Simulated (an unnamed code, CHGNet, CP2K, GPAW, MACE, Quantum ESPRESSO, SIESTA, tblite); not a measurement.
# CP2K runs on void in ZrH (64 atoms), part 2 of 3

Aim: run void in ZrH (64 atoms) in CP2K and see how near its forces come to a plane-wave reference.

Program: CP2K 2026.2; the method stands at each step. Banners, paths, timers and routine set-up lines are dropped from the logs unmarked, and long logs keep their key lines alone; longer cuts are marked.

So far. Step 2 (PBE, DZVP-MOLOPT-SR, 600/50 Ry, diagonalisation): Forces lie 3.7 % from the reference's. Step 3 (PBE, TZV2P-MOLOPT (SR for Zr), 600/50 Ry …): Against the first run (3.7 %), the force difference from the reference is 1.2 %, with 1632 basis functions against 992: the larger basis brings the forces nearer.

### Step 4. PBE, SZV-MOLOPT-SR, 600/50 Ry, diagonalisation

Method: Kohn-Sham DFT, PBE, GTH-PBE pseudopotentials, Gaussian and plane waves, SZV-MOLOPT-SR-GTH, diagonalisation.

input.inp

```
&GLOBAL
  PROJECT cell
  RUN_TYPE ENERGY_FORCE
  PRINT_LEVEL LOW
&END GLOBAL
&FORCE_EVAL
  METHOD QS
  STRESS_TENSOR ANALYTICAL
  &DFT
    BASIS_SET_FILE_NAME BASIS_MOLOPT
    POTENTIAL_FILE_NAME GTH_POTENTIALS
    &MGRID
      CUTOFF 600
      REL_CUTOFF 50
      NGRIDS 5
    &END MGRID
    &QS
      EPS_DEFAULT 1.0E-12
    &END QS
    &SCF
      SCF_GUESS ATOMIC
      EPS_SCF 5.0E-06
      MAX_SCF 200
      ADDED_MOS 32
      &DIAGONALIZATION
        ALGORITHM STANDARD
      &END DIAGONALIZATION
      &SMEAR ON
        METHOD FERMI_DIRAC
        ELECTRONIC_TEMPERATURE [K] 580
      &END SMEAR
      &MIXING
        METHOD BROYDEN_MIXING
        ALPHA 0.15
        NBROYDEN 12
      &END MIXING
      &PRINT
        &RESTART OFF
        &END RESTART
      &END PRINT
    &END SCF
    &XC
      &XC_FUNCTIONAL PBE
      &END XC_FUNCTIONAL
    &END XC
    &PRINT
      &MULLIKEN ON
      &END MULLIKEN
      &HIRSHFELD ON
        SHAPE_FUNCTION DENSITY
      &END HIRSHFELD
      &MO ON
        EIGENVALUES T
        OCCUPATION_NUMBERS T
        MO_INDEX_RANGE 197 220
        &EACH
          QS_SCF 0
        &END EACH
        ADD_LAST NUMERIC
      &END MO
    &END PRINT
  &END DFT
  &SUBSYS
    &CELL
      A 9.72840 0.00000 0.00000
      B 0.00000 9.72840 0.00000
      C 0.00000 0.00000 9.89600
    &END CELL
    &TOPOLOGY
      COORD_FILE_NAME structure.xyz
      COORD_FILE_FORMAT XYZ
    &END TOPOLOGY
    &KIND Zr
      BASIS_SET SZV-MOLOPT-SR-GTH-q12
      POTENTIAL GTH-PBE-q12
    &END KIND
    &KIND H
      BASIS_SET SZV-MOLOPT-SR-GTH-q1
      POTENTIAL GTH-PBE-q1
    &END KIND
  &END SUBSYS
  &PRINT
    &FORCES ON
    &END FORCES
    &STRESS_TENSOR ON
    &END STRESS_TENSOR
  &END PRINT
&END FORCE_EVAL
```

structure.xyz

```xyz
64

[... 64 atom lines left out: the same atoms as in the first run ...]
```

Launch:

```
> OMP_NUM_THREADS=1 cp2k.psmp -i input.inp > output.txt
```

Numbers of over 12 decimals in the logs are rounded to 6 here.

Log:

```text
CP2K| version string:                                       CP2K version 2026.2
 CP2K| Input file name                                                 input.inp
 GLOBAL| Basis set file name                                        BASIS_MOLOPT
 GLOBAL| Potential file name                                      GTH_POTENTIALS
[... lines left out ...]
 Number of electrons:                                                        416
[... lines left out ...]
  Step     Update method    Convergence         Total energy    Change
[... lines left out ...]
  *** SCF run converged in    18 steps ***
[... lines left out ...]
  Fermi energy:                                                 0.378396
  Total energy:                                             -1524.009947
  Total energy (extrapolated to T->0):                      -1524.002220
[... lines left out ...]
 MO| E(Fermi):            0.378396 a.u.         10.296682 eV
[... lines left out ...]
 ENERGY| Total FORCE_EVAL ( QS ) energy [hartree]          -1524.010108
[... lines left out ...]
 FORCES|      1 -1.15386765E-03  1.74981366E-02  8.06348959E-04   1.75546687E-02
 FORCES|      2 -9.18561683E-03 -4.78451095E-03  1.13315419E-02   1.53515779E-02
 FORCES|      3 -1.53814715E-03  1.27553060E-03 -5.54073177E-03   5.89004104E-03
[...]
FORCES|     63  1.62312282E-03  3.61744453E-03  2.25525388E-03   4.56142551E-03
 FORCES|     64 -2.38893837E-03 -4.65273638E-03  3.17963956E-03   6.12087332E-03
 FORCES| Sum    -1.46456225E-05 -1.77585343E-05  6.42129786E-06
 FORCES| Total atomic force                                       2.38975494E-05
 STRESS| Analytical stress tensor [bar]
 STRESS|                        x                   y                   z
 STRESS|      x       -1.20542166245E+05   2.19199514658E+02  -2.31202835116E+03
 STRESS|      y        2.19199514658E+02  -1.05381104003E+05  -1.28079781374E+03
 STRESS|      z       -2.31202835116E+03  -1.28079781374E+03  -4.08919953931E+04
 STRESS| 1/3 Trace                                            -8.89384218806E+04
```

Hardware: 1 thread of Arm Neoverse V1, shared host.

Against the reference:

| Item | Value |
| --- | --- |
| r.m.s. force component | 0.3806 eV/Å |
| r.m.s. difference of force components | 208.7 meV/Å |
| longest difference of force vectors | 1004 meV/Å |
| force difference over r.m.s. force | 53.87 % |
| slope of forces against the reference's | 0.8376 |
| correlation of force components | 0.8525 |
| pressure | -8.894 GPa |
| pressure difference | -7.472 GPa |

This is a coarse setting, run to see what it loses.

Against the first run (3.7 %), the force difference from the reference is 54 %, with 352 basis functions against 992: the smaller basis costs accuracy.

### Step 5. r2SCAN, SCAN potentials, DZVP-UZH(SCAN), 800/50 Ry, diagonalisation

Method: Kohn-Sham DFT, r2SCAN, GTH-SCAN pseudopotentials, Gaussian and plane waves, DZVP-MOLOPT (UZH set), diagonalisation.

Changes to input.inp since step 4:

```diff
@@ -9,6 +9,6 @@
   &DFT
-    BASIS_SET_FILE_NAME BASIS_MOLOPT
-    POTENTIAL_FILE_NAME GTH_POTENTIALS
+    BASIS_SET_FILE_NAME BASIS_MOLOPT_UZH
+    POTENTIAL_FILE_NAME POTENTIAL_UZH
     &MGRID
-      CUTOFF 600
+      CUTOFF 800
       REL_CUTOFF 50
@@ -23,3 +23,3 @@
       MAX_SCF 200
-      ADDED_MOS 32
+      ADDED_MOS 36
       &DIAGONALIZATION
@@ -42,3 +42,7 @@
     &XC
-      &XC_FUNCTIONAL PBE
+      &XC_FUNCTIONAL
+        &MGGA_X_R2SCAN
+        &END MGGA_X_R2SCAN
+        &MGGA_C_R2SCAN
+        &END MGGA_C_R2SCAN
       &END XC_FUNCTIONAL
@@ -68,13 +72,36 @@
     &END CELL
-    &TOPOLOGY
-      COORD_FILE_NAME structure.xyz
-      COORD_FILE_FORMAT XYZ
-    &END TOPOLOGY
+    &COORD
+      Zr 0.01051 1.54292 0.00732
+      Zr 1.65587 0.04961 2.47172
+      H 9.72023 9.71955 3.73713
+      H 9.72509 0.00739 1.25293
+      Zr 9.71371 1.62367 4.96453
+      Zr 1.57513 0.02685 7.43506
+      H 9.71838 0.00749 8.64524
+      H 0.01644 9.68462 6.24537
+      Zr 0.05283 4.88405 9.88789
+      Zr 1.57016 3.29326 2.50972
+      H 0.01060 3.27876 3.68913
+      H 9.69328 3.19237 1.25828
+      Zr 9.71225 4.86994 4.94869
+      Zr 1.58291 3.23129 7.38281
+      H 0.02315 3.32128 8.64604
+      H 0.01226 3.23187 6.19203
+      Zr 0.01595 8.13985 9.88165
+      Zr 1.58641 6.50723 2.49864
+      H 9.67587 6.48787 3.72832
+      H 9.72451 6.47483 1.21186
+[... 40 atom lines left out ...]
+      H 6.46112 6.49954 1.21454
+      Zr 6.50519 8.07399 5.04815
+      Zr 8.04033 6.56365 7.46821
+      H 6.53009 6.51034 8.67464
+    &END COORD
     &KIND Zr
-      BASIS_SET SZV-MOLOPT-SR-GTH-q12
-      POTENTIAL GTH-PBE-q12
+      BASIS_SET DZVP-MOLOPT-SCAN-GTH-q12
+      POTENTIAL GTH-SCAN-q12
     &END KIND
     &KIND H
-      BASIS_SET SZV-MOLOPT-SR-GTH-q1
-      POTENTIAL GTH-PBE-q1
+      BASIS_SET DZVP-MOLOPT-SCAN-GTH-q1
+      POTENTIAL GTH-SCAN-q1
     &END KIND
```

Launch:

```
> OMP_NUM_THREADS=1 mpirun -np 4 cp2k.psmp -i input.inp > output.txt
```

Log:

```text
CP2K| version string:                                       CP2K version 2026.2
 CP2K| Input file name                                                 input.inp
 GLOBAL| Basis set file name                                    BASIS_MOLOPT_UZH
 GLOBAL| Potential file name                                       POTENTIAL_UZH
 GLOBAL| Run type                                                   ENERGY_FORCE
 GLOBAL| Total number of message passing processes                             4
 GLOBAL| Number of threads for this process                                    1
[... lines left out ...]
                        Smear method:                                FERMI_DIRAC
[... lines left out ...]
 Number of electrons:                                                        416
[... lines left out ...]
  Step     Update method    Convergence         Total energy    Change
[... lines left out ...]
  *** SCF run converged in    20 steps ***
[... lines left out ...]
  Fermi energy:                                                 0.327181
  Total energy:                                             -1510.606527
  Total energy (extrapolated to T->0):                      -1510.601885
[... lines left out ...]
 MO| E(Fermi):            0.327181 a.u.          8.903055 eV
[... lines left out ...]
     64       H      2       1.000          1.167                        -0.167
  Total Charge                                                            0.000
 !-----------------------------------------------------------------------------!
 ENERGY| Total FORCE_EVAL ( QS ) energy [hartree]          -1510.606470
 FORCES| Atomic forces [hartree/bohr]
 FORCES|   Atom     x               y               z               |f|
 FORCES|      1 -4.55903455E-03  2.42488174E-02  5.34234684E-04   2.46794519E-02
 FORCES|      2 -1.01376184E-02 -2.75094564E-03  4.21071209E-03   1.13167621E-02
 FORCES|      3 -1.59021204E-03  6.52646521E-04 -5.19967999E-03   5.47643989E-03
[...]
FORCES|     63  2.51077471E-03 -7.05186422E-03 -8.17910705E-04   7.53005688E-03
 FORCES|     64 -7.91005681E-03 -5.91528290E-03  2.98801896E-03   1.03192940E-02
 FORCES| Sum    -2.53261513E-04 -1.75515719E-04 -1.75439990E-04
 FORCES| Total atomic force                                       3.54579119E-04
 STRESS| Analytical stress tensor [bar]
 STRESS|                        x                   y                   z
 STRESS|      x       -1.51648953817E+04   2.63841577841E+02  -3.07341570663E+03
 STRESS|      y        2.63841577841E+02  -1.24603070928E+04   9.04847760221E+02
 STRESS|      z       -3.07341570663E+03   9.04847760221E+02   5.27547647663E+03
 STRESS| 1/3 Trace                                            -7.44990866595E+03
```

Against the reference:

- r.m.s. force component: 0.4162 eV/Å
- r.m.s. difference of force components: 41.47 meV/Å
- longest difference of force vectors: 234.5 meV/Å
- force difference over r.m.s. force: 10.71 %
- slope of forces against the reference's: 1.071
- correlation of force components: 0.9972
- pressure: -0.745 GPa
- pressure difference: 0.6764 GPa

Against the first run (3.7 %), the force difference from the reference is 11 %; the model has changed, so this is no error of the program alone.

The difference per atom is largest on Zr (0.085 eV/Å on average, against 0.028 on H).

### Step 6. PBE, DZVP-MOLOPT-SR, 420/50 Ry, diagonalisation

Method: Kohn-Sham DFT, PBE, GTH-PBE pseudopotentials, Gaussian and plane waves, DZVP-MOLOPT-SR-GTH, diagonalisation.

Changes to input.inp since step 5:

```diff
@@ -9,8 +9,7 @@
   &DFT
-    BASIS_SET_FILE_NAME BASIS_MOLOPT_UZH
-    POTENTIAL_FILE_NAME POTENTIAL_UZH
+    BASIS_SET_FILE_NAME BASIS_MOLOPT
+    POTENTIAL_FILE_NAME GTH_POTENTIALS
     &MGRID
-      CUTOFF 800
+      CUTOFF 420
       REL_CUTOFF 50
-      NGRIDS 5
     &END MGRID
@@ -42,7 +41,3 @@
     &XC
-      &XC_FUNCTIONAL
-        &MGGA_X_R2SCAN
-        &END MGGA_X_R2SCAN
-        &MGGA_C_R2SCAN
-        &END MGGA_C_R2SCAN
+      &XC_FUNCTIONAL PBE
       &END XC_FUNCTIONAL
@@ -72,12 +67,13 @@
     &END CELL
-    &COORD
-[... 64 atom lines left out: the same atoms as in the first run ...]
-    &END COORD
+    &TOPOLOGY
+      COORD_FILE_NAME structure.xyz
+      COORD_FILE_FORMAT XYZ
+    &END TOPOLOGY
     &KIND Zr
-      BASIS_SET DZVP-MOLOPT-SCAN-GTH-q12
-      POTENTIAL GTH-SCAN-q12
+      BASIS_SET DZVP-MOLOPT-SR-GTH-q12
+      POTENTIAL GTH-PBE-q12
     &END KIND
     &KIND H
-      BASIS_SET DZVP-MOLOPT-SCAN-GTH-q1
-      POTENTIAL GTH-SCAN-q1
+      BASIS_SET DZVP-MOLOPT-SR-GTH-q1
+      POTENTIAL GTH-PBE-q1
     &END KIND
```

structure.xyz is that of step 4.

Launch:

```
> OMP_NUM_THREADS=2 cp2k.psmp -i input.inp > output.txt
```

Log:

```text
CP2K| version string:                                       CP2K version 2026.2
 CP2K| Input file name                                                 input.inp
 GLOBAL| Basis set file name                                        BASIS_MOLOPT
 GLOBAL| Potential file name                                      GTH_POTENTIALS
 GLOBAL| Run type                                                   ENERGY_FORCE
 GLOBAL| Total number of message passing processes                             1
 GLOBAL| Number of threads for this process                                    2
[... lines left out ...]
                        Smear method:                                FERMI_DIRAC
[... lines left out ...]
 Number of electrons:                                                        416
[... lines left out ...]
  Step     Update method    Convergence         Total energy    Change
[... lines left out ...]
  *** SCF run converged in    19 steps ***
[... lines left out ...]
  Fermi energy:                                                 0.324103
  Total energy:                                             -1527.024086
  Total energy (extrapolated to T->0):                      -1527.017948
[... lines left out ...]
 MO| E(Fermi):            0.324103 a.u.          8.819283 eV
[... lines left out ...]
     64       H      2       1.000          1.156                        -0.156
  Total Charge                                                            0.001
 !-----------------------------------------------------------------------------!
 ENERGY| Total FORCE_EVAL ( QS ) energy [hartree]          -1527.023901
 FORCES| Atomic forces [hartree/bohr]
 FORCES|   Atom     x               y               z               |f|
 FORCES|      1 -3.64508906E-03  2.25742037E-02  2.67359535E-04   2.28681619E-02
 FORCES|      2 -9.43685087E-03 -2.61122002E-03  4.14246057E-03   1.06316793E-02
 FORCES|      3 -1.40339772E-03  7.12778070E-04 -4.92950068E-03   5.17470335E-03
[...]
FORCES|     63  2.75255453E-03 -4.88272056E-03 -8.43817133E-04   5.66829285E-03
 FORCES|     64 -7.35709129E-03 -5.52915367E-03  2.60117184E-03   9.56370364E-03
 FORCES| Sum    -8.08337452E-06 -2.11557811E-05 -4.23748168E-06
 FORCES| Total atomic force                                       2.30404920E-05
 STRESS| Analytical stress tensor [bar]
 STRESS|                        x                   y                   z
 STRESS|      x       -3.01437874793E+04   2.54341468962E+02  -3.01037199926E+03
 STRESS|      y        2.54341468962E+02  -2.69879409572E+04   3.27353531769E+02
 STRESS|      z       -3.01037199926E+03   3.27353531769E+02  -4.12671891499E+03
 STRESS| 1/3 Trace                                            -2.04194824505E+04
```

Numbers from this run, and their distance from the reference:

| Property | Result |
| --- | --- |
| r.m.s. force component | 0.3886 eV/Å |
| r.m.s. difference of force components | 14.35 meV/Å |
| longest difference of force vectors | 84.4 meV/Å |
| force difference over r.m.s. force | 3.705 % |
| slope of forces against the reference's | 1.003 |
| correlation of force components | 0.9993 |
| pressure | -2.042 GPa |
| pressure difference | -0.6205 GPa |
| energy less the same-level run's | -0.0031 meV/atom |
| r.m.s. force difference from the same-level run | 0.097 meV/Å |

Against the first run (3.7 %), the force difference from the reference is 3.7 %: the change moves forces by 0.097 meV/Å r.m.s., so most of the difference comes from elsewhere.

### Step 7. PBE, DZVP-MOLOPT-SR, 600/30 Ry, diagonalisation

Method: Kohn-Sham DFT, PBE, GTH-PBE pseudopotentials, Gaussian and plane waves, DZVP-MOLOPT-SR-GTH, diagonalisation.

Changes to input.inp since step 6:

```diff
@@ -12,4 +12,5 @@
     &MGRID
-      CUTOFF 420
-      REL_CUTOFF 50
+      CUTOFF 600
+      REL_CUTOFF 30
+      NGRIDS 5
     &END MGRID
@@ -67,6 +68,5 @@
     &END CELL
-    &TOPOLOGY
-      COORD_FILE_NAME structure.xyz
-      COORD_FILE_FORMAT XYZ
-    &END TOPOLOGY
+    &COORD
+[... 64 atom lines left out: the same atoms as in the first run ...]
+    &END COORD
     &KIND Zr
```

Log:

```text
CP2K| version string:                                       CP2K version 2026.2
 CP2K| Input file name                                                 input.inp
 GLOBAL| Basis set file name                                        BASIS_MOLOPT
 GLOBAL| Potential file name                                      GTH_POTENTIALS
[... lines left out ...]
 Number of electrons:                                                        416
[... lines left out ...]
  Step     Update method    Convergence         Total energy    Change
[... lines left out ...]
  *** SCF run converged in    19 steps ***
[... lines left out ...]
  Fermi energy:                                                 0.324110
  Total energy:                                             -1527.024211
  Total energy (extrapolated to T->0):                      -1527.018075
[... lines left out ...]
 MO| E(Fermi):            0.324110 a.u.          8.819478 eV
[... lines left out ...]
 ENERGY| Total FORCE_EVAL ( QS ) energy [hartree]          -1527.024025
[... lines left out ...]
 FORCES|      1 -3.64191474E-03  2.24075982E-02  2.70395337E-04   2.27032401E-02
 FORCES|      2 -9.28078868E-03 -2.55118813E-03  4.14447858E-03   1.04794228E-02
 FORCES|      3 -1.40711194E-03  7.13378277E-04 -4.92665184E-03   5.17308138E-03
[...]
FORCES|     63  2.55148174E-03 -4.85953336E-03 -8.51525851E-04   5.55429742E-03
 FORCES|     64 -7.36279077E-03 -5.52830739E-03  2.60235950E-03   9.56792274E-03
 FORCES| Sum    -9.19312673E-04 -2.57800568E-04 -8.69025746E-05
 FORCES| Total atomic force                                       9.58722577E-04
 STRESS| Analytical stress tensor [bar]
 STRESS|                        x                   y                   z
 STRESS|      x       -3.01346722562E+04   2.56336981575E+02  -3.01071778779E+03
 STRESS|      y        2.56336981575E+02  -2.70110083060E+04   3.25005641792E+02
 STRESS|      z       -3.01071778779E+03   3.25005641792E+02  -4.09771908909E+03
 STRESS| 1/3 Trace                                            -2.04144665504E+04
```

Compared with the plane-wave run:

| Quantity | Value |
| --- | --- |
| r.m.s. force component | 0.3869 eV/Å |
| r.m.s. difference of force components | 14.91 meV/Å |
| longest difference of force vectors | 84.43 meV/Å |
| force difference over r.m.s. force | 3.849 % |
| slope of forces against the reference's | 0.9981 |
| correlation of force components | 0.9993 |
| pressure | -2.041 GPa |
| pressure difference | -0.62 GPa |
| energy less the same-level run's | -0.0562 meV/atom |
| r.m.s. force difference from the same-level run | 2.815 meV/Å |

This is a coarse setting, run to see what it loses.

Against the first run (3.7 %), the force difference from the reference is 3.8 %: the change moves forces by 2.8 meV/Å r.m.s., so most of the difference comes from elsewhere.

[end of part 2 of 3]

[Also dropped from logs without a mark: logging warnings of Python, and SIESTA's first energy breakdown and zero terms.]

[Logs are printed without paths, hosts, clocks, repeated set-up lines and the standing remarks that a program may print on its own settings, such as how far it seeks lower states.]

[Hosts, paths, dates, database ids (printed as entryN), source tags and the programs' standing remarks are cut or masked in the printed files.]

[This study's Quantum ESPRESSO runs used version 7.5.]
